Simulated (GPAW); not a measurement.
# AgI (Iodargyrite): second-harmonic generation and kin

Wanted: χ(2) of AgI (Iodargyrite) below and across the gap. The cell comes from an older database entry, whose edges can differ from later determinations, mostly by under a per cent.

Method: DFT, PBE, plane-wave PAW (GPAW data sets), scalar-relativistic, independent-particle second-harmonic generation, in GPAW 26.7.0.

The database entry behind the starting cell is an old determination (1935), so it need not match the best structure at ambient conditions.

## Step 1: The structure

Symmetry: P6_3mc, No. 186, hexagonal system. Conventional cell: a = 4.590 Å, b = 4.590 Å, c = 7.520 Å, α = 90.00°, β = 90.00°, γ = 120.00°. I has 4 Ag at 2.78 to 2.82 Å nearest. Ag has 4 I at 2.78 to 2.82 Å nearest. Farther neighbours and most contacts between anions are not listed.

## Step 2: Ground state

First the ground state: is it a metal or has it a gap?

This step: DFT, PBE, plane-wave PAW (GPAW data sets), scalar-relativistic, ground state (GPAW 26.7.0).

gs.py

```python
from ase import Atoms
from ase.dft.bandgap import bandgap
from gpaw import GPAW, PW, FermiDirac

atoms = Atoms(['I', 'I', 'Ag', 'Ag'],
              cell=[[4.59000000, 0.00000000, 0.00000000],
                    [-2.29500000, 3.97505660, 0.00000000],
                    [0.00000000, 0.00000000, 7.52000000]],
              scaled_positions=[[0.33333333, 0.66666667, 0.50000000],
                                [0.66666667, 0.33333333, 0.00000000],
                                [0.33333333, 0.66666667, 0.13000000],
                                [0.66666667, 0.33333333, 0.63000000]],
              pbc=[True, True, True])
atoms.calc = GPAW(mode=PW(400), xc='PBE', kpts={'size': (6, 6, 3), 'gamma': True},
                  occupations=FermiDirac(0.05), maxiter=150, txt='gs.txt')
print('energy (eV)', atoms.get_potential_energy())
print('Fermi level (eV)', atoms.calc.get_fermi_level())
print('valence electrons', atoms.calc.get_number_of_electrons())
print('gap (eV)', bandgap(atoms.calc, output=None)[0])
print('direct gap (eV)', bandgap(atoms.calc, direct=True, output=None)[0])
atoms.calc.write('gs.gpw')
```

Run with:

```bash
> OMP_NUM_THREADS=1 python gs.py
```

Numbers of over 12 decimals in the logs are rounded to 6 here.

The program printed:

```text
__  _  _
 | _ |_)|_||  |
 |__||  | ||/\| - 26.7.0

Versions:
  Python: 3.12.14
  ASE:    3.29.0
  Numpy:  2.5.5
  Scipy:  1.18.1
  Libxc:  7.0.0

Input parameters:
  mode=PW(ecut=400.0),
  kpts=MonkhorstPack(size=(6, 6, 3), gamma=True),
  maxiter=150,
  occupations=Occupations(name='fermi-dirac', width=0.05, fixmagmom=False),
  xc=XC(name='PBE')

Diagonalizing LCAO Hamiltonian
Converting LCAO to pw mode

            Ag
[...]
|         16 |         0.022 |     2.000 |
|         17 |         0.022 |     2.000 |
[...]
|         30 |         9.726 |     0.000 |
|         31 |        10.374 |     0.000 |

Gap: 1.371 eV
Transition (v -> c):
  (s=0, k=0, n=23, [0.00, 0.00, 0.00]) -> (s=0, k=0, n=24, [0.00, 0.00, 0.00])
No difference between direct/indirect transitions

--- standard output ---
energy (eV) -9.631497
Fermi level (eV) 3.728725
valence electrons 48.0
gap (eV) 1.371496
direct gap (eV) 1.371496
[key lines of the parts left out:]
Converged in 8 steps
Free energy:      -9.631497
dipole moment: (-0.000033, 0.000066, -39.912104)  # |e|*Ang
```

The job ended after 40 s (1 thread of Arm Neoverse V2, shared host; peak memory 0.21 GiB).

Read-outs, printed or worked out from the files:

- energy: -9.631 eV
- Fermi energy: 3.729 eV
- gap on the k-mesh: 1.371 eV
- direct gap on the mesh: 1.371 eV
- electrons: 48

There is a gap, 1.37 eV on this mesh (points off the mesh can give less).

## Step 3: Momentum matrix elements

First the matrix elements, on the mesh without point-group folding.

This step: DFT, PBE, plane-wave PAW (GPAW data sets), scalar-relativistic, bands at fixed density, momentum matrix elements (GPAW 26.7.0).

nlo.py

```python
from ase.dft.bandgap import bandgap
from gpaw import GPAW, FermiDirac
from gpaw.nlopt.matrixel import make_nlodata

calc = GPAW('gs.gpw').fixed_density(kpts={'size': (6, 6, 4), 'gamma': True}, nbands=46, convergence={'bands': 40},
                                    occupations=FermiDirac(0.001), symmetry={'point_group': False, 'time_reversal': True}, txt='nlo.txt')
print('gap (eV)', bandgap(calc, output=None)[0])
print('direct gap (eV)', bandgap(calc, direct=True, output=None)[0])
print('top band over the Fermi level (eV)', min(calc.get_eigenvalues(kpt=k)[39] for k in range(len(calc.get_ibz_k_points()))) - calc.get_fermi_level())
calc.write('nlo.gpw', mode='all')
make_nlodata('nlo.gpw', ni=0, nf=40).write('mml.npz')
```

Run with:

```bash
> OMP_NUM_THREADS=1 python nlo.py
```

The program printed:

```text
Diagonalizing LCAO Hamiltonian
Converting LCAO to pw mode
convergence criteria:
- Maximum integral of absolute [eigenst]ate change: 4e-08 eV^2 / valence electron
maximum number of iterations: 150

SCF iterations
|iter     |      energy | eigst |  dens |
|iter:   1||             | +2.53 |       |
|iter:   2||             | +1.17 |       |
|iter:   3||             | +0.30 |       |
[...]
|iter:  11||             | -6.36 |       |
|iter:  12||             | -7.12 |       |
|iter:  13||             | -7.78c|       |
SCF steps: 13
  __  _  _
 | _ |_)|_||  |
[...]
Versions:
  Python: 3.12.14
  ASE:    3.29.0
  Numpy:  2.5.5
  Scipy:  1.18.1
  Libxc:  7.0.0

Input parameters:
  mode=PW(ecut=400.0),
  convergence={'bands': 40},
  gpts=array([24, 24, 35]),
  kpts=MonkhorstPack(size=(6, 6, 4), gamma=True),
  maxiter=150,
  nbands=46,
  occupations=Occupations(name='fermi-dirac', width=0.001, fixmagmom=False),
  parallel={},
  symmetry=Symmetry(point_group=False),
  xc=XC(name='PBE')

--- standard output ---
gap (eV) 1.371496
direct gap (eV) 1.371496
top band over the Fermi level (eV) 11.120270
At least 0.01 GB of memory is required on master.
Calculating momentum matrix elements for spin channel 0.
11.890873s |----------------------------------------| Time: 5.913s
```

Elapsed: 2.8 min, on 1 thread; peak memory 0.37 GiB.

## Step 4: Second-harmonic generation

χ(2) couples two photons to one and vanishes in a crystal with a centre of inversion.

This step: DFT, PBE, plane-wave PAW (GPAW data sets), scalar-relativistic, independent-particle second-harmonic generation (GPAW 26.7.0).

shg.py

```python
import numpy as np
from gpaw.mpi import world
from gpaw.nlopt.basic import NLOData
from gpaw.nlopt.shg import get_shg

nlodata = NLOData.load('mml.npz', comm=world)
w = np.linspace(0.05, 6, 121)
for pol in ['xxz', 'zxx', 'zzz']:
    x = get_shg(nlodata, freqs=w, eta=0.1, pol=pol, eshift=1.0, gauge='lg', out_name=f'shg_{pol}.npy')
    np.savetxt(f'shg_{pol}.txt', np.c_[w, x[1].real * 1e12, x[1].imag * 1e12], fmt='%.5g', header='eV, Re and Im chi(2) in pm/V')
```

Run with:

```bash
> OMP_NUM_THREADS=1 python shg.py
```

The program printed:

```text

--- standard output ---
Calculating SHG spectrum (in 1 cores).
Calculation in the lg gauge for element xxz.
At least 33.40 MB of memory is required.
41.260406s |----------------------------------------| Time: 20.551s

Calculating SHG spectrum (in 1 cores).
Calculation in the lg gauge for element zxx.
At least 33.40 MB of memory is required.
41.321869s |----------------------------------------| Time: 20.696s

Calculating SHG spectrum (in 1 cores).
Calculation in the lg gauge for element zzz.
At least 33.40 MB of memory is required.
41.588882s |----------------------------------------| Time: 20.857s
```

The job ended after 63 s (1 thread; peak memory 0.1 GiB).

This step gave:

- largest chi(2) component at low energy: 8.059 pm/V
- largest chi(2) at a resonance: 382.5 pm/V

Sum at mesh points, not converged in k. The |χ(2)(−2ω;ω,ω)| by pump photon energy:

```
pump photon energy (eV)  xxz (pm/V)  zxx (pm/V)  zzz (pm/V)
                    0.2        5.54        8.16        8.07
                    0.4        5.70        8.63        8.07
                    0.6        5.98        9.59        8.00
                    0.8        6.38        11.5        7.59
                    1.0        6.84        15.8        6.49
                    1.2        10.4        21.6        18.7
                    1.4        14.5        7.19        19.5
                    1.6        17.1        14.8        18.9
                    1.8        13.5        13.5        57.1
                    2.0        20.4        11.7        64.7
                    2.2        14.3        17.1        33.4
                    2.4        22.2        41.8        85.3
                    2.6        23.3        41.0         100
                    2.8        35.8        22.9         154
                    3.0        20.3        41.5         152
                    3.2        11.3        40.8         170
                    3.4        13.1        16.1         209
                    3.6        39.8        58.7         223
                    3.8        21.2        47.7         221
                    4.0        49.2        75.2         139
                    4.2        72.7        35.3         196
                    4.4        96.5        40.3         281
                    4.6        53.7        34.7         300
                    4.8        46.2        7.00         161
                    5.0        41.1        23.9        41.2
                    5.2        4.99        34.2        45.7
                    5.4        32.2        23.8        88.1
                    5.6        13.7        13.7        54.8
                    5.8        52.3        8.40        57.4
                    6.0        17.2        28.5        31.2
```

## Step 5: Scissors in SHG of 2 eV

The gap is opened by hand; the transitions move up and the static response falls.

shg.py

```python
import numpy as np
from gpaw.mpi import world
from gpaw.nlopt.basic import NLOData
from gpaw.nlopt.shg import get_shg

nlodata = NLOData.load('mml.npz', comm=world)
w = np.linspace(0.05, 6, 121)
for pol in ['xxz', 'zxx']:
    x = get_shg(nlodata, freqs=w, eta=0.15, pol=pol, eshift=2.0, gauge='lg', out_name=f'shg_{pol}.npy')
    np.savetxt(f'shg_{pol}.txt', np.c_[w, x[1].real * 1e12, x[1].imag * 1e12], fmt='%.5g', header='eV, Re and Im chi(2) in pm/V')
```

Run with:

```bash
> OMP_NUM_THREADS=1 python shg.py
```

The program printed:

```text

--- standard output ---
Calculating SHG spectrum (in 1 cores).
Calculation in the lg gauge for element xxz.
At least 33.40 MB of memory is required.
41.503864s |----------------------------------------| Time: 20.740s

Calculating SHG spectrum (in 1 cores).
Calculation in the lg gauge for element zxx.
At least 33.40 MB of memory is required.
41.405872s |----------------------------------------| Time: 20.738s
```

It took 42 s on 1 thread; peak memory 0.1 GiB.

Read-outs, printed or worked out from the files:

- largest chi(2) component at low energy: 4.640 pm/V
- largest chi(2) at a resonance: 51.11 pm/V

Sum at mesh points, not converged in k. The |χ(2)(−2ω;ω,ω)| by pump photon energy:

```
pump photon energy (eV)  xxz (pm/V)  zxx (pm/V)
                    0.2        3.74        4.68
                    0.4        3.82        4.82
                    0.6        3.96        5.07
                    0.8        4.16        5.47
                    1.0        4.46        6.09
                    1.2        4.85        7.08
                    1.4        5.40        8.82
                    1.6        6.40        11.7
                    1.8        9.06        8.30
                    2.0        11.7        8.58
                    2.2        11.7        12.5
                    2.4        13.5        9.00
                    2.6        12.8        12.1
                    2.8        14.5        23.1
                    3.0        17.7        28.6
                    3.2        23.3        13.8
                    3.4        18.5        21.6
                    3.6        21.6        32.0
                    3.8        16.3        28.9
                    4.0        16.7        18.5
                    4.2        31.5        13.3
                    4.4        26.0        16.4
                    4.6        28.2        4.78
                    4.8        49.6        29.4
                    5.0        47.5        34.2
                    5.2        38.5        27.9
                    5.4        37.8        10.6
                    5.6        32.0        9.70
                    5.8        18.4        13.9
                    6.0        6.09        21.8
```

The low-energy χ(2) zxx goes from 8.02 to 4.64 pm/V, at about the same cost with the bands' step included (this step alone took 42 s, against 63 s).

## Step 6: Summary of results

- largest chi(2) component at low energy (second-harmonic generation, zzz, scissors 1 eV): 8.06 pm/V
- largest chi(2) component at low energy (scissors in SHG of 2 eV, zxx): 4.64 pm/V

**Reading.** χ(2) at low energy, read on the largest component that both runs hold, moves in “scissors in SHG of 2 eV” (-42 %). The largest component at low energy is 8.06 pm/V with a scissors shift of 1 eV; the highest resonance of the components run reaches 382 pm/V on the program's fine grid, a height that hangs on mesh and broadening. Heights and fine structure depend on the k-mesh and the broadening typed. These are independent-particle sums without local fields or excitons; the scissors shift is typed, and χ(2) falls as the gap grows. Far below the gap xxz and zxx should agree (Kleinman symmetry); they don't here, so these values are doubtful. Spin-orbit coupling is left out although heavy atoms are present. Second-order sums converge slowly in k, and this mesh is coarse, so single components can be off by a large factor. Besides steps told in other documents, this task had 1 run with a known fault of program or setting; those not told in a step above aren't shown.

[Machine, clock and banner lines and Python warnings are left out of the logs.]

[Logs are printed without paths, hosts, clocks, repeated set-up lines and the standing remarks that a program may print on its own settings, such as how far it seeks lower states.]

[Hosts, paths, dates, database ids (printed as entryN), source tags and the programs' standing remarks are cut or masked in the printed files.]
